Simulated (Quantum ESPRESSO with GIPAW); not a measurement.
# Core and valence shares of the zinc NMR shielding in ZnSe, from Lamb's formula with Slater orbitals

## Why I want the core separately

Zinc NMR distinguishes zinc environments by small changes in the nuclear shielding. My calculation for zinc-blende ZnSe gives the total at the Zn nucleus, which mixes a large atomic term with the part that knows about the crystal. I want to estimate the atomic term by hand and see what is left for the valence electrons.

By "core" I mean 1s, 2s2p and 3s3p, as in the zinc dataset of the calculation. The filled 3d shell counts as valence here.

## From Larmor rotation to a shielding

I put the origin at the nucleus and take $\mathbf A=\tfrac12\mathbf B\times\mathbf r$. To first order, the field does two things: it adds a term proportional to $\mathbf B\cdot\mathbf L$ to the Hamiltonian, and it adds a current proportional to $\mathbf A$.

A closed spherical shell has $\mathbf L|\Psi\rangle=0$, so the first term mixes in no excited states and there is no paramagnetic current. I assume that the crystal leaves the core spherical, which is reasonable for shells this deep. What remains is rigid rotation at the Larmor frequency:

$$\boldsymbol\omega=\frac{e\mathbf B}{2m},\qquad \mathbf J=-e\,n(r)\,\boldsymbol\omega\times\mathbf r .$$

Biot–Savart gives the induced field at the nucleus,

$$\mathbf B_{\rm ind}=\frac{\mu_0}{4\pi}\int\frac{\mathbf r\times\mathbf J}{r^3}\,d^3r
=-\frac{\mu_0e}{4\pi}\int n(r)\,\frac{\boldsymbol\omega r^2-\mathbf r(\mathbf r\cdot\boldsymbol\omega)}{r^3}\,d^3r .$$

For a spherical density, $\mathbf r(\mathbf r\cdot\boldsymbol\omega)$ averages to $r^2\boldsymbol\omega/3$, which leaves a factor 2/3. With $\mathbf B_{\rm ind}=-\sigma\mathbf B$,

$$\sigma=\frac{\mu_0}{4\pi}\frac{e^2}{3m}\sum_i\left\langle\frac1r\right\rangle_i
=\frac{\alpha^2}{3}\sum_i\left\langle\frac{a_0}{r}\right\rangle_i .$$

The last form uses $\mu_0\varepsilon_0c^2=1$, $a_0=4\pi\varepsilon_0\hbar^2/(me^2)$ and $\alpha=e^2/(4\pi\varepsilon_0\hbar c)$.

## The orbitals

For a Slater radial function $r^{n^*-1}e^{-\zeta r}$,

$$\left\langle\frac1r\right\rangle=
\frac{\int_0^\infty r^{2n^*-1}e^{-2\zeta r}\,dr}{\int_0^\infty r^{2n^*}e^{-2\zeta r}\,dr}
=\frac{\Gamma(2n^*)}{\Gamma(2n^*+1)}\,2\zeta=\frac{\zeta}{n^*}.$$

With $\zeta=(Z-S)/(n^*a_0)$ this becomes

$$\left\langle\frac{a_0}{r}\right\rangle=\frac{Z-S}{n^{*2}} .$$

These orbitals lack the proper radial nodes, but I trust them for this average. The nuclear attraction energy is itself proportional to $\langle1/r\rangle$, and Slater's screening rules were designed to give sensible atomic energies. I would not trust them equally for $\langle r^2\rangle$ or $\langle1/r^3\rangle$.

## Numbers

The starting structure for the calculation came from the Crystallography Open Database. Only the atoms were allowed to relax; the cell was kept, and symmetry holds the atoms in place.

| quantity | symbol | value | unit | origin |
| --- | --- | --- | --- | --- |
| nuclear charge of Zn | $Z$ | 30 | – | periodic table |
| total isotropic shielding at this site | $\sigma_{tot}$ | 1299.7 | ppm | computed [1] |

[1] Computed: Quantum ESPRESSO with GIPAW, PBE, k mesh 11×11×11, GIPAW, scalar-relativistic, structure relaxed in this work, starting from the measured cell.

Constants: $e$ = 1.6022×10⁻¹⁹ C; $c$ = 2.9979×10⁸ m/s; $\hbar$ = 1.0546×10⁻³⁴ J s; $\varepsilon_0$ = 8.8542×10⁻¹² F/m.

Core shells of the Zn dataset and Slater screening in the neutral atom; Slater's rules: 0.35 for each other electron of the group (0.30 in 1s); for s and p, 0.85 for the shell below and 1.00 for deeper ones; for d and f, 1.00 for all groups before; n* = 1, 2, 3, 3.7, 4.0, 4.2 (Slater's rules, model):

| group | electrons | screening S | n* |
| --- | --- | --- | --- |
| 1s | 2 | 0.3000 | 1 |
| 2s2p | 8 | 4.150 | 2 |
| 3s3p | 8 | 11.25 | 3 |

The prefactor is dimensionless:

$$\frac{\alpha^2}{3}=\frac13\left[\frac{(1.6022\times10^{-19}\ \mathrm C)^2}{3.518\times10^{-36}\ \mathrm{C^2}}\right]^2=17.75\times10^{-6}=17.75\ \text{ppm},$$

where the denominator is $4\pi\varepsilon_0\hbar c$.

The three groups, each with its number of electrons in front, give

$$u_1=2\times\frac{30-0.3000}{1^2}=59.40,$$

$$u_2=8\times\frac{30-4.150}{2^2}=51.70,$$

$$u_3=8\times\frac{30-11.25}{3^2}=16.67 .$$

The core shielding is therefore

$$\sigma_{core}=17.75\ \text{ppm}\times(59.40+51.70+16.67)=2268\ \text{ppm}.$$

The 1s pair alone supplies

$$f_{1s}=\frac{59.40\times17.75}{2268}\times100\,\%=46.5\,\% .$$

Its screening hardly matters. If both 1s electrons saw the bare nucleus, I would get

$$\sigma_{core}^{bare}=2268+17.75\times2\times0.3000=2279\ \text{ppm}.$$

The valence part follows by subtraction from the computed total:

$$\sigma_{val}=\sigma_{tot}-\sigma_{core}=1299.7-2268=-968.3\ \text{ppm}.$$

| step | symbol | value | unit |
| --- | --- | --- | --- |
| prefactor α²/3, with α = e²/(4πε₀ħc) | $\alpha^2/3$ | 17.75 | ppm |
| Σ⟨a₀/r⟩ of the 1s group | $u_1$ | 59.40 | – |
| Σ⟨a₀/r⟩ of the 2s2p group | $u_2$ | 51.70 | – |
| Σ⟨a₀/r⟩ of the 3s3p group | $u_3$ | 16.67 | – |
| core shielding | $\sigma_{core}$ | 2268 | ppm |
| share of the 1s pair | $f_{1s}$ | 46.5 | % |
| core shielding if the 1s pair saw the bare nucleus, to show how little screening matters there | $\sigma_{core}^{bare}$ | 2279 | ppm |
| valence part, total less core | $\sigma_{val}$ | −968.3 | ppm |

| quantity | by hand | reference | unit | hand value less reference |
| --- | --- | --- | --- | --- |
| core shielding | 2268 | 2276 (a) | ppm | −8.0 (−0.4 %) |
| valence part | −968.3 | −976.1 (b) | ppm | +7.8 |

(a) Full calculation: Quantum ESPRESSO with GIPAW, PBE, k mesh 11×11×11, GIPAW, scalar-relativistic, structure relaxed in this work, starting from the measured cell, core part, from the DFT core density of the free atom.

(b) Full calculation: Quantum ESPRESSO with GIPAW, PBE, k mesh 11×11×11, GIPAW, scalar-relativistic, structure relaxed in this work, starting from the measured cell, total less core part.

## What the agreement means

The reference core value comes from the DFT core density of the free atom. The comparison therefore tests my Slater averages, not the assumption of a spherical core in the crystal. The valence comparison is no second test: both values use the same total, so the core error returns with its sign reversed, apart from rounding.

The core estimate is low by only 8 ppm, but I think errors cancel. My orbitals are non-relativistic, while the calculation is scalar-relativistic. To size the effect, I take the Dirac 1s energy $E=mc^2\sqrt{1-(Z\alpha)^2}$ and use $\partial E/\partial Z=-(e^2/4\pi\varepsilon_0)\langle1/r\rangle$:

$$\left\langle\frac{a_0}{r}\right\rangle_{1s}=\frac{Z}{\sqrt{1-(Z\alpha)^2}} .$$

For zinc this is an increase of about 2.5 %, or roughly 26 ppm from the 1s pair. That exceeds the whole miss, so the Slater sum is probably somewhat too large before relativity is considered. The screening rules leave room for this: a change of half a unit in $S$ for the 2s2p group moves the result by nearly 20 ppm.

## What is left to the valence electrons

The valence electrons do not supply a remaining positive share. They take away about 968 ppm, some 43 % of the core shielding. The calculation's own split shows how:

For reference: the program's split of the valence part (computed: Quantum ESPRESSO with GIPAW, PBE, k mesh 11×11×11, GIPAW, scalar-relativistic, structure relaxed in this work, starting from the measured cell):

| term | ppm |
| --- | --- |
| smooth (bare) current | 32.95 |
| diamagnetic reconstruction | 212.9 |
| paramagnetic reconstruction, all terms | −1222 |
| macroscopic term (switched off in the run) | 0 |

The field mixes occupied valence states with empty ones, and the resulting paramagnetic term outweighs the diamagnetic circulation. The frozen core term is the same in every zinc compound and cancels in a chemical shift, so the shift information lies in this negative part. Had I counted 3d as core, its diamagnetic share would have moved across with it.

As a statement about real ZnSe, the valence value is less certain than the core value. PBE makes the gap too small, which by itself tends to exaggerate the mixing; I have not established the net error. An error of 10 % in the paramagnetic term would already shift the answer by about 120 ppm. The omitted macroscopic term depends on sample shape and is far smaller: the susceptibility from the same calculation puts it at roughly 14 ppm for a sphere.

## Where the formula holds

- **Field:** The response must be linear. In a 10 T magnet $\hbar\omega$ is below 1 meV, while the core levels lie tens of eV or more below the empty states. Only at enormously larger fields would the core itself be distorted.
- **Temperature:** Heat does not excite these shells at any temperature where the crystal exists. Lattice expansion and vibration act through the valence part.
- **Size and doping:** The core term survives in a nanocrystal or a doped crystal. Surface bonding changes the valence part; mobile carriers or magnetic impurities add spin contributions.
- **Nuclear charge and coupling:** The non-relativistic form needs $(Z\alpha)^2\ll1$. For much heavier nuclei a relativistic treatment, including spin–orbit coupling, must replace it. For open or strongly non-spherical shells, the paramagnetic response has to be calculated as well.

Measured cost of this study's runs, whether or not they are used above (ZnSe, 2 atoms), all on 4 MPI ranks of Arm Neoverse V1, shared host:

| program | run | level | k-mesh | cutoff | wall time |
| --- | --- | --- | --- | --- | --- |
| Quantum ESPRESSO's pw.x | SCF | PBE | 6×6×6 | 65 Ry | 7.7 s |
| Quantum ESPRESSO's pw.x | relaxation of atoms | PBE | 9×9×9 | 55 Ry | 11 s |
| Quantum ESPRESSO's pw.x | SCF | PBE | 11×11×11 | 65 Ry | 20 s |
| Quantum ESPRESSO's gipaw.x | NMR shieldings | PBE | 11×11×11 | 65 Ry | 4.6 min |
| Quantum ESPRESSO's pw.x | SCF | PBE | 13×13×13 | 65 Ry | 29 s |
| Quantum ESPRESSO's pw.x | SCF | LDA | 11×11×11 | 65 Ry | 18 s |
| Quantum ESPRESSO's pw.x | SCF | Wu-Cohen | 11×11×11 | 65 Ry | 21 s |

Each time is that of one step. Some steps read the files of earlier runs, which need not all be listed here.

[This study's Quantum ESPRESSO runs used a patched development version (8.0dev).]
